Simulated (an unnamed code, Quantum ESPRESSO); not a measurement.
## K2Te (Fm-3m): a worked LO-TO splitting

Wanted: the LO mode of K2Te (Fm-3m) from the TO mode and the field response.

Calculated with Quantum ESPRESSO 8.0 development, patched; DFT LDA, scalar-relativistic, plane waves, PseudoDojo norm-conserving pseudopotentials.

The database entry behind the starting cell differs from later determinations by our own check (0.1 to 0.3 % short, probably kX units), so it need not match the best structure at ambient conditions.

## Step 1: Set-up

The structure is cubic, space group Fm-3m (No. 225). Conventional cell: a = 7.923 Å, b = 7.923 Å, c = 7.923 Å, α = 90.00°, β = 90.00°, γ = 90.00°. K has 4 Te at 3.43 Å nearest. Nearest to Te lie 8 K at 3.43 Å. Farther neighbours and most contacts between anions are not listed.

Structure file:

```cif
data_structure
_symmetry_space_group_name_H-M 'P 1'
_symmetry_Int_Tables_number 1
_cell_length_a 5.6023
_cell_length_b 5.6023
_cell_length_c 5.6023
_cell_angle_alpha 60.000
_cell_angle_beta 60.000
_cell_angle_gamma 60.000
_cell_volume 124.33
loop_
_atom_site_label
_atom_site_type_symbol
_atom_site_fract_x
_atom_site_fract_y
_atom_site_fract_z
_atom_site_occupancy
K1 K 0.75000 0.75000 0.75000 1
K2 K 0.25000 0.25000 0.25000 1
Te3 Te 0.00000 0.00000 0.00000 1
```

This is the cell after its relaxation at this level of theory, not the database cell from which that began.

## Step 2: What the response run gave

A linear-response run on the relaxed cell, with the response to an electric field; only its zone-centre results are used. Cutoff 82 Ry, k mesh 6×6×6.

The log of the run:

```text
[banners, grids, parts of the stress and lines that vanish by symmetry left out]
Program PHONON v.8.0dev
     Dynamical matrices for q-points given in input
     (   1q-points):
[...]
Exchange-correlation= PW
                           (   1   4   0   0   0   0   0)
[...]
kinetic-energy cut-off    =      82.0000  Ry
     charge density cut-off    =     328.0000  Ry
     convergence threshold     =      1.0E-18
[...]
Exchange-correlation= PW
                           (   1   4   0   0   0   0   0)
[...]
q = (   0.0000000   0.0000000   0.0000000 )
     49 Sym.Ops. (with q -> -q+G )
     G cutoff = 1862.4148  (  84283 G-vectors)     FFT grid: ( 64, 64, 64)
     number of k points=    16
[...]
Mode symmetry, O_h (m-3m)  point group:
[...]
Dielectric constant
[...]
End of electric fields calculation
          Dielectric constant in cartesian axis
          (       3.614794817      -0.000000000      -0.000000000 )
          (      -0.000000000       3.614794817       0.000000000 )
          (      -0.000000000       0.000000000       3.614794817 )
          Effective charges (d Force / dE) in cartesian axis without acoustic sum rule applied (asr)
           atom    1  K     Mean Z*:        0.92880
      Ex  (        0.92880        0.00000        0.00000 )
      Ey  (        0.00000        0.92880        0.00000 )
      Ez  (        0.00000       -0.00000        0.92880 )
           atom    2  K     Mean Z*:        0.92880
      Ex  (        0.92880        0.00000        0.00000 )
      Ey  (        0.00000        0.92880       -0.00000 )
      Ez  (        0.00000       -0.00000        0.92880 )
           atom    3  Te    Mean Z*:       -1.85878
      Ex  (       -1.85878        0.00000        0.00000 )
      Ey  (        0.00000       -1.85878        0.00000 )
      Ez  (        0.00000       -0.00000       -1.85878 )
          Effective charges Sum: Mean:       -0.00119
[...]
Effective charges (d Force / dE) in cartesian axis with asr applied:
           atom    1  K     Mean Z*:        0.92919
[...]
atom    2  K     Mean Z*:        0.92919
[...]
atom    3  Te    Mean Z*:       -1.85838
[...]
Dielectric constant from finite-differences
          (       3.614901606      -0.000000000       0.000000000 )
          (       0.000000000       3.614901606      -0.000000000 )
          (       0.000000000      -0.000000000       3.614901606 )
[...]
(      -0.000000000       0.000000000      -0.000000000 )
          (      -0.000000000       0.000000000      -0.000000000 )
[...]
(       0.000000000      -0.000000000       0.000000000 )
          (       0.000000000       0.000000000      -0.000000000 )
          (       0.000000000       0.000000000       0.000000000 )
          (       0.000000000       0.000000000       0.000000000 )
          (      -0.000000000      -0.000000000      -0.000000000 )
[...]
Representation #   1 modes #   1   2   3
[...]
End of self-consistent calculation
     Convergence has been achieved
     Representation #   2 modes #   4   5   6
[...]
End of self-consistent calculation
     Convergence has been achieved
     Representation #   3 modes #   7   8   9
[...]
End of self-consistent calculation
     Convergence has been achieved
[...]
Dielectric constant in cartesian axis
          (       3.614794817      -0.000000000      -0.000000000 )
          (      -0.000000000       3.614794817       0.000000000 )
          (      -0.000000000       0.000000000       3.614794817 )
          Effective charges (d Force / dE) in cartesian axis without acoustic sum rule applied (asr)
           atom    1  K     Mean Z*:        0.92880
      Ex  (        0.92880        0.00000        0.00000 )
      Ey  (        0.00000        0.92880        0.00000 )
      Ez  (        0.00000       -0.00000        0.92880 )
           atom    2  K     Mean Z*:        0.92880
      Ex  (        0.92880        0.00000        0.00000 )
      Ey  (        0.00000        0.92880       -0.00000 )
      Ez  (        0.00000       -0.00000        0.92880 )
           atom    3  Te    Mean Z*:       -1.85878
      Ex  (       -1.85878        0.00000        0.00000 )
      Ey  (        0.00000       -1.85878        0.00000 )
      Ez  (        0.00000       -0.00000       -1.85878 )
          Effective charges Sum: Mean:       -0.00119
[...]
Effective charges (d Force / dE) in cartesian axis with asr applied:
           atom    1  K     Mean Z*:        0.92919
[...]
atom    2  K     Mean Z*:        0.92919
[...]
atom    3  Te    Mean Z*:       -1.85838
[...]
q = (    0.000000000   0.000000000   0.000000000 )
[...]
freq (    1) =       0.082655 [THz] =       2.757072 [cm-1]
     freq (    2) =       0.082655 [THz] =       2.757072 [cm-1]
     freq (    3) =       0.082655 [THz] =       2.757072 [cm-1]
     freq (    4) =       3.441537 [THz] =     114.797307 [cm-1]
     freq (    5) =       3.441537 [THz] =     114.797307 [cm-1]
     freq (    6) =       3.441537 [THz] =     114.797307 [cm-1]
     freq (    7) =       3.525646 [THz] =     117.602906 [cm-1]
     freq (    8) =       3.525646 [THz] =     117.602906 [cm-1]
     freq (    9) =       3.525646 [THz] =     117.602906 [cm-1]
[...]
Mode symmetry, O_h (m-3m)  point group:
     freq (   1-   3) =          2.8  [cm-1]   --> T_1u G_15  G_4- I
     freq (   4-   6) =        114.8  [cm-1]   --> T_1u G_15  G_4- I
     freq (   7-   9) =        117.6  [cm-1]   --> T_2g G_25' G_5+ R

   JOB DONE.
```

```
                       quantity    value
             cell volume Ω (Å³)  124.333
                  mass of K (u)   39.098
                 mass of Te (u)  127.600
      Born charge of K, raw (e)    0.929
     Born charge of Te, raw (e)   -1.859
                             ε∞    3.615
ω(TO) after the sum rule (cm⁻¹)    114.8
```

## Step 3: The calculation

The charges must sum to zero over the cell; taking off their mean, 0.000 e, leaves Z* = -1.858 e on Te. In the polar mode Te moves against the two K, so the reduced mass is μ = 127.60 × 78.20 / 205.80 = 48.484 u.

A longitudinal wave builds up a field that adds to the restoring force: ω(LO)² = ω(TO)² + 4π Z*² / (μ Ω ε∞), in Hartree atomic units. With μ = 88381 electron masses and Ω = 839.04 bohr³ the second term is 1.6190e-07 Ha², or 7799 cm⁻² (1 Ha = 219474.6 cm⁻¹).

So ω(LO) = √(13174 + 7799) = 144.8 cm⁻¹, and by the Lyddane-Sachs-Teller relation ε₀ = ε∞ (ω(LO)/ω(TO))² = 5.75.

## Step 4: Check against the program

The analysis program adds the same non-analytic term to the full matrix, here for q along (1 0 0).

The log of the run:

```text
[banners, grids, parts of the stress and lines that vanish by symmetry left out]
[banner, memory and clock lines left out]
Program DYNMAT v.8.0dev

     Reading Dynamical Matrix from file g.dyn
     ...Force constants read
     ...epsilon and Z* read
     ...Raman cross sections read

     Polarizability (A^3 units)
     multiply by 0.534303 for Clausius-Mossotti correction (not under assume_isolated = 'mt')
        25.871083   -0.000000   -0.000000
        -0.000000   25.871083    0.000000
        -0.000000    0.000000   25.871083

     IR activities are in (D/A)^2/amu units
     Raman activities are in A^4/amu units
     multiply Raman by 0.081498 for Clausius-Mossotti correction (not under assume_isolated = 'mt')

# mode   [cm-1]    [THz]      IR          Raman   depol.fact
    1     -0.00   -0.0000    0.0000         0.0000    0.2333
    2     -0.00   -0.0000    0.0000         0.0000    0.3106
[...]
8    117.60    3.5257    0.0000         0.0056    0.7500
    9    144.82    4.3416    1.6434         0.0000    0.1961

[end of the log left out, with the tail of the file of modes that dynmat.x writes under the same name]
```

ε₀ comes from the program's run without a direction of q.

```
    quantity  by hand  program
ω(LO) (cm⁻¹)    144.8    144.8
          ε₀     5.75     5.75
```

## Step 5: What came out

- TO mode: 114.8 cm⁻¹
- LO mode: 144.8 cm⁻¹
- static dielectric constant: 5.755

The LO mode of K2Te (Fm-3m) lies at 145 cm⁻¹, 30 cm⁻¹ above the TO mode; the formula meets the program within 0.1 cm⁻¹, as it must for a cubic crystal with one polar mode. ω(LO)² − ω(TO)² goes with Z*²/ε∞: an error of 5 % in ε∞ would move the LO mode by 1.3 cm⁻¹, and semilocal functionals tend to overestimate ε∞. These are harmonic values at zero temperature, at the volume of this functional, for the structure held cubic; stability elsewhere in the zone is no part of this calculation.

Measured cost of this study's runs, whether or not they are used above (LDA, K2Te, 3 atoms, k-mesh 6×6×6, cutoff 82 Ry), on shared hosts:

| program | run | hardware | runs | wall time |
| --- | --- | --- | --- | --- |
| Quantum ESPRESSO's pw.x | SCF | 4 MPI ranks of Arm Neoverse V1 | 1 | 23 s |
| Quantum ESPRESSO's ph.x | phonons by linear response | 4 MPI ranks of Arm Neoverse V1 | 1 | 27 min |
| Quantum ESPRESSO's dynmat.x | zone-centre modes, IR and Raman | 1 thread of Arm Neoverse V1 | 2 | 0.45 to 0.46 s each |

Each time is that of one step. Some steps read the files of earlier runs, which need not all be listed here.

[Host names and launcher messages were left out of these logs when they were recorded.]

[Logs are printed without paths, hosts, clocks, repeated set-up lines and the standing remarks that a program may print on its own settings, such as how far it seeks lower states.]

[Hosts, paths, dates, database ids (printed as entryN), source tags and the programs' standing remarks are cut or masked in the printed files.]
